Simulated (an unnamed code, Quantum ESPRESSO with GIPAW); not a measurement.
# From a field gradient to a quadrupolar line: 71Ga in GaBO3

A plane-wave PAW calculation (PBE, the unnamed code) gives this electric field gradient, in 10²¹ V/m² and Cartesian axes, at one Ga site of GaBO3 (atom 1; GaO6; site symmetry -3):

```
      0.8905        0.0000        0.0000
      0.0000        0.8905        0.0000
      0.0000        0.0000       -1.7810
```

71Ga has spin 3/2, Q = 0.107 barn and |γ|/2π = 13.0208 MHz/T. The cell is the R-3c form of a database entry, atoms relaxed, static and at 0 K. 

**Task.** Find C_Q, η_Q and ν_Q, and the shift and width of the central transition under fast MAS at 9.4 T and 16.4 T.

1. The tensor is symmetric and traceless. Its eigenvalues, ordered by size, are V_xx = 0.8905, V_yy = 0.8905 and V_zz = -1.7810.

2. η_Q = (V_xx − V_yy)/V_zz = 0.000.

3. C_Q = eQV_zz/h. One unit of 10²¹ V/m² with one barn gives 24.18 MHz, so C_Q = 24.18 × 0.107 × −1.7810 = -4.608 MHz. A spectrum shows its size, not its sign.

4. ν_Q = 3C_Q/[2I(2I−1)] = 2.304 MHz in size, and P_Q = |C_Q|√(1 + η²/3) = 4.608 MHz.

5. The resonances lie at ν0 = 122.40 and 213.54 MHz, so ν_Q/ν0 is 0.019 at most and second order holds. The centre of gravity moves by δ_Q = −(3/40)(P_Q/ν0)² F × 10⁶ ppm, with F = [I(I+1) − 3/4]/[I²(2I−1)²] = 0.3333: -35.4 ppm at 9.4 T and -11.6 ppm at 16.4 T.

6. Summing the second-order term over orientations gives a full width of 75.9 ppm (9.3 kHz) and 24.9 ppm (5.3 kHz). In ppm both fall as 1/B²: (9.4/16.4)² = 0.329. The spinning rate must pass the static width for this shape to show cleanly.

Cost of the run (unnamed code, SCF and fields at the nuclei, PBE, GaBO3, 10 atoms, k-mesh 5×5×5, cutoff 420 eV): 1.5 s of wall time on 4 threads of Intel Xeon Platinum 8175M at 2.50GHz (Skylake/Cascade Lake), shared host.

[Banner, clock, file and message-heading lines were taken out of the pw.x and gipaw.x logs.]

[Logs are printed without paths, hosts, clocks, repeated set-up lines and the standing remarks that a program may print on its own settings, such as how far it seeks lower states.]

[Hosts, paths, dates, database ids (printed as entryN), source tags and the programs' standing remarks are cut or masked in the printed files.]

[This study's Quantum ESPRESSO runs used a patched development version (8.0dev).]
